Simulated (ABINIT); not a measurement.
# Quasiparticle gap of PbI2 (P-3m1) in ABINIT, part 3 of 3

Wanted: ground state, empty states, screening and self-energy for PbI2 (P-3m1).

ABINIT 10.8.3; PBE and many-body steps on it, plane waves. Known limits of the many-body steps: not at the basis limit; no spin-orbit coupling; coarse k mesh.

So far. Step 4 (Empty states on the mesh, 3×3×2 mesh, 142 bands): On this mesh the gap is 2.234 eV. Step 5 (Screening, 3×3×2 mesh, 130 bands, screening to 108.8 eV): Local fields lower ε∞ by 19 %. On a Γ-centred mesh this coarse the value itself is usually too large, while a short band sum pulls it down.

### Step 6. Self-energy, 3×3×2 mesh, 130 bands, screening to 108.8 eV

The self-energy is evaluated for the states that the input lists, and the levels follow from it, in one-shot runs by the linearised quasiparticle equation.

This step: G0W0 on PBE, plane waves, norm-conserving pseudopotentials.

run.abi reads:

```
acell 3*1.0 Angstrom
rprim 
  4.554999999978 0.000000000005 0.000000000000
  -2.277499999993 3.944745714217 0.000000000000
  0.000000000000 0.000000000000 6.977000000000
ntypat 2
znucl 82 53
natom 3
typat 1 2 2
xred 
  0.000000000000 0.000000000000 0.000000000000
  0.333333333333 0.666666666667 0.265000000000
  0.666666666667 0.333333333333 0.735000000000
pp_dirpath "pseudos"
pseudos "Pb.upf, I.upf"
ecut 34
ngkpt 3 3 2
nshiftk 1
shiftk 0 0 0
kptopt 1
chksymbreak 0
istwfk *1
occopt 1
irdwfk 1
optdriver 4
nband 130
gwcalctyp 0
ecutsigx 34
symsigma 1
nkptgw 2
kptgw 
  0.0000000000 0.0000000000 0.5000000000
  0.0000000000 0.0000000000 0.0000000000
bdgw 
  34 39
  34 39
ecuteps 4
irdscr 1
ppmodel 1
indata_prefix "in"
outdata_prefix "out"
tmpdata_prefix "tmp"
```

Launch:

```bash
> OMP_NUM_THREADS=1 mpirun -n 4 abinit run.abi > log
```

Numbers of over 12 decimals in the logs are rounded to 6 here.

The program printed:

```text
.Version 10.8.3 of ABINIT. v10.8.2 released Aug 2026.

 Symmetries : space group P-3 m 1 (#164); Bravais hP (primitive hexag.)
[... echo of the input left out ...]
== DATASET  1 ==================================================================
-   mpi_nproc: 4, omp_nthreads: 1 (-1 if OMP is not activated)

--- !DatasetInfo
iteration_state: {dtset: 1, }
dimensions: {natom: 3, nkpt: 6, mband: 130, nsppol: 1, nspinor: 1, nspden: 1, mpw: 8051, }
cutoff_energies: {ecut:  34.0, pawecutdg:  -1.0, }
electrons: {nelect:   7.20000000E+01, charge:   0.00000000E+00, occopt:   1.00000000E+00, tsmear:   1.00000000E-02, }

 SIGMA: Calculation of the GW corrections

 Based on a program developped by R.W. Godby, V. Olevano, G. Onida, and L. Reining.
 Incorporated in ABINIT by V. Olevano, G.-M. Rignanese, and M. Torrent.
.Using double precision arithmetic ; gwpc =  8

[... cell and pseudopotentials left out ...]
--------------------------------------------------------------------------------

 ==== K-mesh for the wavefunctions ====
 Number of points in the irreducible wedge :     6
[... list of points left out ...]
 Together with 12 symmetry operations and time-reversal symmetry
 yields    18 points in the full Brillouin Zone.

 ==== Q-mesh for screening function ====
 Number of points in the irreducible wedge :     6
[... list of points left out ...]
 Together with 12 symmetry operations and time-reversal symmetry
 yields    18 points in the full Brillouin Zone.

 vcoul_init : cutoff-mode = AUXILIARY_FUNCTION
 q-points for optical limit:   1
     1)      0.000010    0.000020    0.000030
 setmesh: FFT mesh size selected  =    40x   40x   72
          total number of points  =       115200

 Number of electrons calculated from density =   72.0000; Expected =   72.0000
 average of density, n =  0.085106
 r_s =    1.4103
 omega_plasma =   28.1407 [eV]

 === KS Band Gaps ===
  >>>> For spin  1
   Minimum direct gap =   2.2338 [eV], located at k-point      :   0.0000  0.0000  0.5000
   Fundamental gap    =   2.2338 [eV], Top of valence bands at :   0.0000  0.0000  0.5000
                                       Bottom of conduction at :   0.0000  0.0000  0.5000
 SIGMA fundamental parameters:
 PLASMON POLE MODEL  1
 number of plane-waves for SigmaX                 8051
 number of plane-waves for SigmaC and W            311
 number of plane-waves for wavefunctions          8051
 number of bands                                   130
 number of independent spin polarizations            1
 number of spinorial components                      1
 number of k-points in IBZ                           6
 number of q-points in IBZ                           6
 number of symmetry operations                      12
 number of k-points in BZ                           18
 number of q-points in BZ                           18
 number of frequencies for dSigma/dE                 9
 frequency step for dSigma/dE [eV]                0.25
 number of omega for Sigma on real axis              0
 max omega for Sigma on real axis  [eV]           0.00
 zcut for avoiding poles [eV]                     0.10

 EPSILON^-1 parameters (SCR file):
 dimension of the eps^-1 matrix on file            311
 dimension of the eps^-1 matrix used               311
 number of plane-waves for wavefunctions          8051
 number of bands                                   130
 number of q-points in IBZ                           6
 number of frequencies                               2
 number of real frequencies                          1
 number of imag frequencies                          1

 matrix elements of self-energy operator (all in [eV])

 Perturbative Calculation

--- !SelfEnergy_ee
iteration_state: {dtset: 1, }
kpoint     : [   0.000,    0.000,    0.500, ]
spin       : 1
KS_gap     :    2.234
QP_gap     :    2.996
Delta_QP_KS:    0.762
data: !SigmaeeData |
     Band     E0 <VxcDFT>   SigX SigC(E0)      Z dSigC/dE  Sig(E)    E-E0       E
       34   3.214 -13.619 -16.284   2.133   0.798  -0.254 -14.043  -0.424   2.790
       35   3.214 -13.619 -16.284   2.133   0.798  -0.254 -14.043  -0.424   2.790
       36   3.966 -13.941 -15.803   1.572   0.805  -0.242 -14.174  -0.233   3.733
       37   6.200  -9.978  -6.277  -3.061   0.827  -0.210  -9.449   0.529   6.729
       38   7.163 -10.948  -7.106  -2.985   0.822  -0.217 -10.244   0.704   7.866
       39   7.163 -10.948  -7.106  -2.985   0.822  -0.217 -10.244   0.704   7.866

--- !SelfEnergy_ee
iteration_state: {dtset: 1, }
kpoint     : [   0.000,    0.000,    0.000, ]
spin       : 1
KS_gap     :    3.192
QP_gap     :    4.112
Delta_QP_KS:    0.920
data: !SigmaeeData |
     Band     E0 <VxcDFT>   SigX SigC(E0)      Z dSigC/dE  Sig(E)    E-E0       E
       34   3.037 -13.446 -16.192   2.176   0.797  -0.255 -13.900  -0.454   2.583
       35   3.037 -13.446 -16.192   2.176   0.797  -0.255 -13.900  -0.454   2.583
       36   3.253 -13.539 -16.051   2.057   0.798  -0.254 -13.902  -0.363   2.891
       37   6.445 -10.167  -6.467  -3.024   0.824  -0.214  -9.610   0.557   7.002
       38   7.346 -11.220  -7.300  -3.018   0.819  -0.221 -10.481   0.739   8.085
       39   7.346 -11.220  -7.300  -3.018   0.819  -0.221 -10.481   0.739   8.085

== END DATASET(S) ==============================================================
================================================================================

 -outvars: echo values of variables after computation  --------
           etotal      0.0000000000E+00
            nband         130
             nkpt           6
          spgroup         164
 [... the other variables as echoed above ...]

 Calculation completed.
```

Wall time 21 s (4 MPI ranks of Intel Xeon Platinum 8259CL at 2.50GHz (Skylake/Cascade Lake), shared host); peak memory 1.2 GiB; 85 s of CPU time.

This step gave:

```yaml
g0w0_gap_on_the_points_computed: 2.996 eV
starting_gap_on_the_mesh: 2.234 eV
k_of_the_valence_top: 0, 0, 0.5
k_of_the_conduction_bottom: 0, 0, 0.5
z_at_the_valence_top: 0.805
z_at_the_conduction_bottom: 0.827
least_direct_g0w0_gap_on_the_computed_points: 2.996 eV
```

The gap on the mesh goes from 2.23 eV to 3.00 eV, a correction of +0.76 eV.

Limits: finite bands, cutoff and mesh; no spin-orbit coupling; coarse k mesh. v1 is the top filled band, c1 the lowest empty one. Levels before and after the correction, in eV, zero at the valence-band top of each column:

```
           conduction bottom  valence top
Kohn-Sham               2.23         0.00
     G0W0               3.00         0.00
```

```
                     level  energy (eV)
Kohn-Sham  (0 0 0.5) v3-v2       -0.752
Kohn-Sham     (0 0 0.5) v1        0.000
Kohn-Sham     (0 0 0.5) c1        2.234
Kohn-Sham  (0 0 0.5) c2-c3        3.197
     G0W0  (0 0 0.5) v3-v2       -0.943
     G0W0     (0 0 0.5) v1        0.000
     G0W0     (0 0 0.5) c1        2.996
     G0W0  (0 0 0.5) c2-c3        4.133
```

### Step 7. Where the time went

Times are wall times on 4 MPI ranks of Intel Xeon Platinum 8259CL at 2.50GHz (Skylake/Cascade Lake), shared host, good to a factor of about two.

```
                          step     time  share  memory (GiB)
                  ground state     80 s   18 %          0.52
bands along the symmetry lines  1.8 min   25 %          0.54
      empty states on the mesh  2.3 min   31 %          0.47
                     screening     97 s   22 %           1.4
                   self-energy     21 s    5 %           1.2
```

### Step 8. Results

| Quantity | Value |
| --- | --- |
| PBE gap | 2.23 eV, direct |
| G0W0 gap on the mesh | 3.00 eV |
| GW settings | 3×3×2 mesh, 130 bands, screening to 108.8 eV, Godby-Needs plasmon pole |
| known limits | not at the basis limit; no spin-orbit coupling; coarse k mesh |

What this shows: G0W0 moves the gap on the mesh from 2.23 eV to 3.00 eV (+0.76 eV), with Z of 0.81 and 0.83 at the edges. Local fields lower the RPA ε∞ on this mesh from 7.54 to 6.08; a Γ-centred mesh this coarse tends to raise both, most where the direct gap is narrow, while a short band sum lowers them. Only 2 of the mesh's irreducible points were corrected, so a valley elsewhere could overtake. Bands and cutoff are finite, so the gap is not at the basis limit. The miss can reach some tenths of an eV and take either sign; the mesh is an error of its own. In the G0W0 run levels were corrected at 2 k points alone, so a gap called «on the mesh» is the least over those, and an edge elsewhere would be missed. The 3×3×2 mesh is coarse for this cell, which bears on the long-range parts of exchange and screening. Where an edge is built on 6p states of lead, bismuth or thallium, scalar-relativistic gaps usually stand too wide, by a few tenths to over one eV. The many-body steps are scalar-relativistic: spin-orbit coupling is not in them.

[Paths, hosts, dates, memory and timing lines, banners, echoed tables and standing remarks are left out of the program output.]

[Logs are printed without paths, hosts, clocks, repeated set-up lines and the standing remarks that a program may print on its own settings, such as how far it seeks lower states.]

[Runs of the session that timed out or met a known fault of the program may be left out.]

[Hosts, paths, dates, database ids (printed as entryN), source tags and the programs' standing remarks are cut or masked in the printed files.]

[G0W0 gaps are taken among the corrected bands and points alone; a level outside them can change the order at an edge.]

[Where the unnamed code stands beside ABINIT at settings called matched, ABINIT's density can come from a denser mesh and the files from another edition; pairs whose starting gaps differed by over 0.03 eV were left out, so agreement reads better than it is.]
